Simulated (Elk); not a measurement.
# PbF2 (Fluorocronite): optical spectra by all-electron TDDFT kernels and BSE

Aim: the absorption spectrum of PbF2 (Fluorocronite) from independent particles, RPA, two TDDFT kernels and the Bethe-Salpeter equation.

Method: PBE with a scissors shift, linear response and BSE, all-electron APW+lo, in Elk 11.2.3 (patched build).

This is a report of a sequence of runs, with most program output left out.

The database entry behind the starting cell differs from later determinations by our own check (0.1 to 0.3 % short, probably kX units), so it need not match the best structure at ambient conditions.

## 1. The structure

The structure is cubic, space group Fm-3m (No. 225). Conventional cell: a = 5.927 Å, b = 5.927 Å, c = 5.927 Å, α = 90.00°, β = 90.00°, γ = 90.00°. Pb has 8 F at 2.57 Å nearest. Nearest to F lie 4 Pb at 2.57 Å. Farther neighbours and most contacts between anions are not listed.

The cell and positions come from the Crystallography Open Database and are kept as given unless a step says otherwise. This is not the form that PbF2 usually takes at ambient conditions. Spin-orbit coupling is left out unless a step names it.

## 2. Ground state

Input file elk.in:

```
tasks
  0

xctype
  20

rgkmax
  7.0

gmaxvr
  14.0

lmaxo
  7

lorbcnd
  .true.

tshift
  .false.

ngridk
  6 6 6

swidth
  0.0005

maxscl
  80

sppath
  './'

avec
  0.0000000000 5.6005057265 5.6005057265
  5.6005057265 0.0000000000 5.6005057265
  5.6005057265 5.6005057265 -0.0000000000

atoms
  2
  'Pb.in'
  1
  0.0000000000 0.0000000000 0.0000000000
  'F.in'
  2
  0.2500000000 0.2500000000 0.2500000000
  0.7500000000 0.7500000000 0.7500000000
```

On the command line:

```bash
> OMP_NUM_THREADS=8 elk > log
```

It took 9.6 s on 8 threads of Intel Xeon Platinum 8488C (Sapphire Rapids), shared host; peak memory 0.19 GiB.

Gap 4.45 eV, least direct gap 4.57 eV on this mesh.

## 3. TB09 potential

The TB09 potential is fitted to give wider gaps than a GGA at the cost of a density functional; the difference of the two least direct gaps sets the scissors shift.

elk.in: that of step 2 with these lines changed.

```diff
@@ -4,3 +4,3 @@
 xctype
-  20
+  100 208 12
 
@@ -28,3 +28,12 @@
 maxscl
-  80
+  35
+
+mixtype
+  3
+
+epspot
+  1.e-5
+
+epsengy
+  1.0
```

On the command line:

```bash
> OMP_NUM_THREADS=8 elk > log
```

Wall time 40 s (8 threads); peak memory 0.36 GiB.

Gap 5.93 eV, least direct gap 5.99 eV on this mesh. The potential's own target was not met, but the gap had settled. The shift taken is 1.421 eV.

## 4. Shifted mesh for spectra

Spectra converge faster on a mesh shifted off the symmetry points, so the states are solved again there.

elk.in: that of step 3 with these lines changed.

```diff
@@ -4,3 +4,3 @@
 xctype
-  100 208 12
+  20
 
@@ -22,3 +22,3 @@
 ngridk
-  6 6 6
+  4 4 4
 
@@ -28,12 +28,9 @@
 maxscl
-  35
+  80
 
-mixtype
-  3
+vkloff
+  0.05 0.15 0.25
 
-epspot
-  1.e-5
-
-epsengy
-  1.0
+nempty
+  10
```

On the command line:

```bash
> OMP_NUM_THREADS=8 elk > log
```

Elapsed: 16 s, on 8 threads; peak memory 0.22 GiB.

Gap 4.45 eV, least direct gap 4.63 eV on this mesh.

## 5. Independent particles

The simplest spectrum: a sum over transitions, no local fields.

elk.in: that of step 4 with these lines changed.

```diff
@@ -1,3 +1,4 @@
 tasks
-  0
+  120
+  121
 
@@ -24,8 +25,2 @@
 
-swidth
-  0.0005
-
-maxscl
-  80
-
 vkloff
@@ -35,2 +30,20 @@
   10
+
+swidth
+  0.00551
+
+scissor
+  0.05221
+
+gmaxrf
+  2.5
+
+wplot
+  299 100 0
+  0.0 0.5510
+
+optcomp
+  1 1
+  2 2
+  3 3
```

On the command line:

```bash
> OMP_NUM_THREADS=8 elk > log
```

Wall time 2.5 s (8 threads); peak memory 0.14 GiB.

ε(0) = 3.21, tallest peak 5.80 at 8.57 eV.

## 6. RPA with local fields

Local fields come in through the Hartree kernel.

elk.in: that of step 5 with these lines changed.

```diff
@@ -1,4 +1,3 @@
 tasks
-  120
-  121
+  320
 
@@ -38,3 +37,3 @@
 gmaxrf
-  2.5
+  1.5
 
@@ -48,2 +47,5 @@
   3 3
+
+fxctype
+  1
```

On the command line:

```bash
> OMP_NUM_THREADS=8 elk > log
```

Elapsed: 5 s, on 8 threads; peak memory 0.15 GiB.

ε(0) = 2.92, tallest peak 5.59 at 9.48 eV.

## 7. Bootstrap kernel

The bootstrap kernel is long-ranged and tied to the screening, and can bind an exciton.

elk.in: that of step 6 with these lines changed.

```diff
@@ -49,3 +49,3 @@
 fxctype
-  1
+  210
```

On the command line:

```bash
> OMP_NUM_THREADS=8 elk > log
```

Run time: 5.1 s. Hardware: 8 threads; peak memory 0.15 GiB.

ε(0) = 3.47, tallest peak 8.67 at 6.67 eV.

## 8. Adiabatic LDA kernel

A local kernel lacks the 1/q² term that binds excitons in a solid.

elk.in: that of step 7 with these lines changed.

```diff
@@ -49,3 +49,3 @@
 fxctype
-  210
+  3
```

On the command line:

```bash
> OMP_NUM_THREADS=8 elk > log
```

It took 5.8 s on 8 threads; peak memory 0.15 GiB; 34 s of CPU time.

ε(0) = 3.06, tallest peak 5.88 at 9.48 eV.

## 9. Inverse dielectric matrix

The static inverse dielectric matrix screens the electron-hole attraction in the next steps.

elk.in: that of step 8 with these lines changed.

```diff
@@ -1,3 +1,3 @@
 tasks
-  320
+  180
 
@@ -37,3 +37,3 @@
 gmaxrf
-  1.5
+  2.5
 
@@ -47,5 +47,2 @@
   3 3
-
-fxctype
-  3
```

On the command line:

```bash
> OMP_NUM_THREADS=8 elk > log
```

Elapsed: 81 s, on 8 threads; peak memory 0.15 GiB.

## 10. BSE

Light makes an electron and a hole together. The Bethe-Salpeter equation adds their screened attraction and their exchange, in a window of bands around the gap.

elk.in: that of step 9 with these lines changed.

```diff
@@ -1,3 +1,5 @@
 tasks
-  180
+  185
+  186
+  187
 
@@ -48,2 +50,8 @@
 
+nvbse
+  4
+
+ncbse
+  4
+
 sppath
```

On the command line:

```bash
> OMP_NUM_THREADS=8 elk > log
```

Wall time 46 s (8 threads); peak memory 0.23 GiB; 5.4 min of CPU time.

ε(0) = 2.94, tallest peak 10.7 at 5.47 eV; lowest state 5.144 eV.

The ε₂, BSE has structure finer than the step of the table below, so its rows give means over 0.5 eV, whole bins alone (the curve runs from 0 to 14.9 eV). Peaks (eV: height): 5.47: 10.7, 6.47: 4.72, 7.37: 4.28.

Broadening 0.15 eV; scissors 1.42 eV from TB09; shifted mesh; transition window only; mean of xx, yy and zz. Limits: finite bands, cutoff and mesh; coarse k mesh; exciton not shown settled in the k mesh. The ε₂, BSE by photon energy; means over each step:

| photon energy (eV) | ε₂, BSE |
| --- | --- |
| 0.5 | 0.00790 |
| 1.0 | 0.0165 |
| 1.5 | 0.0269 |
| 2.0 | 0.0403 |
| 2.5 | 0.0596 |
| 3.0 | 0.0900 |
| 3.5 | 0.145 |
| 4.0 | 0.271 |
| 4.5 | 0.719 |
| 5.0 | 4.94 |
| 5.5 | 7.84 |
| 6.0 | 3.43 |
| 6.5 | 4.00 |
| 7.0 | 3.50 |
| 7.5 | 3.76 |
| 8.0 | 2.15 |
| 8.5 | 1.55 |
| 9.0 | 1.49 |
| 9.5 | 1.36 |
| 10.0 | 0.906 |
| 10.5 | 0.829 |
| 11.0 | 0.492 |
| 11.5 | 0.270 |
| 12.0 | 0.197 |
| 12.5 | 0.235 |
| 13.0 | 0.288 |
| 13.5 | 0.302 |
| 14.0 | 0.142 |
| 14.5 | 0.0956 |

## 11. BSE, triplet (no exchange term)

elk.in: that of step 10 with these lines changed.

```diff
@@ -56,2 +56,5 @@
 
+hxbse
+  .false.
+
 sppath
```

On the command line:

```bash
> OMP_NUM_THREADS=8 elk > log
```

Wall time 37 s (8 threads); peak memory 0.18 GiB.

The lowest triplet lies at 4.827 eV; without spin-orbit coupling triplets are dark, so no spectrum is read.

## 12. BSE, no direct term

elk.in: that of step 11 with these lines changed.

```diff
@@ -56,3 +56,3 @@
 
-hxbse
+hdbse
   .false.
```

On the command line:

```bash
> OMP_NUM_THREADS=8 elk > log
```

It took 13 s on 8 threads; peak memory 0.19 GiB; 80 s of CPU time.

ε(0) = 2.39, tallest peak 8.10 at 9.93 eV; lowest state 6.062 eV.

## 13. BSE, fewer transitions

elk.in: that of step 12 with these lines changed.

```diff
@@ -51,9 +51,6 @@
 nvbse
-  4
+  3
 
 ncbse
-  4
-
-hdbse
-  .false.
+  3
```

On the command line:

```bash
> OMP_NUM_THREADS=8 elk > log
```

The job ended after 29 s (8 threads; peak memory 0.18 GiB; 3.2 min of CPU time).

ε(0) = 2.68, tallest peak 9.81 at 5.47 eV; lowest state 5.150 eV.

## 14. BSE, beyond Tamm-Dancoff

elk.in: that of step 13 with these lines changed.

```diff
@@ -51,6 +51,9 @@
 nvbse
-  3
+  4
 
 ncbse
-  3
+  4
+
+bsefull
+  .true.
```

On the command line:

```bash
> OMP_NUM_THREADS=8 elk > log
```

Wall time 1.7 min (8 threads); peak memory 0.3 GiB; 8.1 min of CPU time.

ε(0) = 2.95, tallest peak 10.7 at 5.47 eV; lowest state 5.139 eV.

## 15. BSE, no conduction bands

elk.in: that of step 14 with these lines changed.

```diff
@@ -54,6 +54,3 @@
 ncbse
-  4
-
-bsefull
-  .true.
+  0
```

On the command line:

```bash
> OMP_NUM_THREADS=8 elk > log
```

The job ended after 0.59 s (8 threads; peak memory 0.07 GiB).

The run stopped with an error after 0.59 s.

The program's words: Error(genidxbse): invalid number of valence or conduction transition states : 4 0

The fault put into this input: no conduction bands.

## 16. The spectra together

All on the shifted 4×4×4 mesh, broadened by 0.15 eV. Times are wall times on 8 threads of Intel Xeon Platinum 8488C (Sapphire Rapids), shared host, good to a factor of about two. BSE times leave out the screening step.

| level | ε(0) | tallest peak (eV) | height | lowest state (eV) | binding (eV) | time |
| --- | --- | --- | --- | --- | --- | --- |
| independent particles | 3.21 | 8.57 | 5.80 | - | - | 2.5 s |
| RPA with local fields | 2.92 | 9.48 | 5.59 | - | - | 5 s |
| bootstrap kernel | 3.47 | 6.67 | 8.67 | - | - | 5.1 s |
| adiabatic LDA kernel | 3.06 | 9.48 | 5.88 | - | - | 5.8 s |
| BSE | 2.94 | 5.47 | 10.7 | 5.144 | 0.902 | 46 s |
| BSE, triplet (no exchange term) | - | - | - | 4.827 | 1.218 | 37 s |
| BSE, no direct term | 2.39 | 9.93 | 8.10 | 6.062 | -0.016 | 13 s |
| BSE, fewer transitions | 2.68 | 5.47 | 9.81 | 5.150 | 0.896 | 29 s |
| BSE, beyond Tamm-Dancoff | 2.95 | 5.47 | 10.7 | 5.139 | 0.907 | 1.7 min |

## 17. What came out

```
PBE gap               : 4.45 eV
TB09 gap              : 5.93 eV (loop not fully converged; the shift rests on it)
lowest exciton, BSE   : 5.14 eV (not settled in the k mesh)
kernel nearest to BSE : bootstrap kernel
```

In words: Judged by the weight under ε₂ up to 1 eV above the direct gap, bootstrap kernel comes nearest to BSE (54 % of it); the others hold 30 % (independent particles), 23 % (adiabatic LDA kernel) and 19 % (RPA with local fields). BSE puts the lowest exciton at 5.14 eV, 0.90 eV under the least direct gap on this mesh; one mesh cell's Coulomb term is 0.94 eV, so the binding is not shown settled. Local fields lower ε(0) from 3.21 to 2.92. BSE gives 2.94 from its narrow window of bands, against 2.39 without the direct term. No kernel puts its tallest peak under the direct gap; smaller peaks under it are not judged by this test. The variant «triplet (no exchange term)» moves the lowest state by −0.317 eV. The variant «no direct term» moves the lowest state by +0.918 eV. The variant «fewer transitions» moves the lowest state by +0.006 eV. The variant «beyond Tamm-Dancoff» moves the lowest state by −0.005 eV. The mesh is coarse and the basis for empty states light, so peak shapes are jagged and only trends between levels carry over. The shifted mesh breaks the symmetry, so axes that should agree can differ.

[Paths, hosts, dates, memory and timing lines, banners, echoed tables and standing remarks are left out of the program output.]

[Logs are printed without paths, hosts, clocks, repeated set-up lines and the standing remarks that a program may print on its own settings, such as how far it seeks lower states.]

[Runs of the session that timed out or met a known fault of the program may be left out.]

[Hosts, paths, dates, database ids (printed as entryN), source tags and the programs' standing remarks are cut or masked in the printed files.]
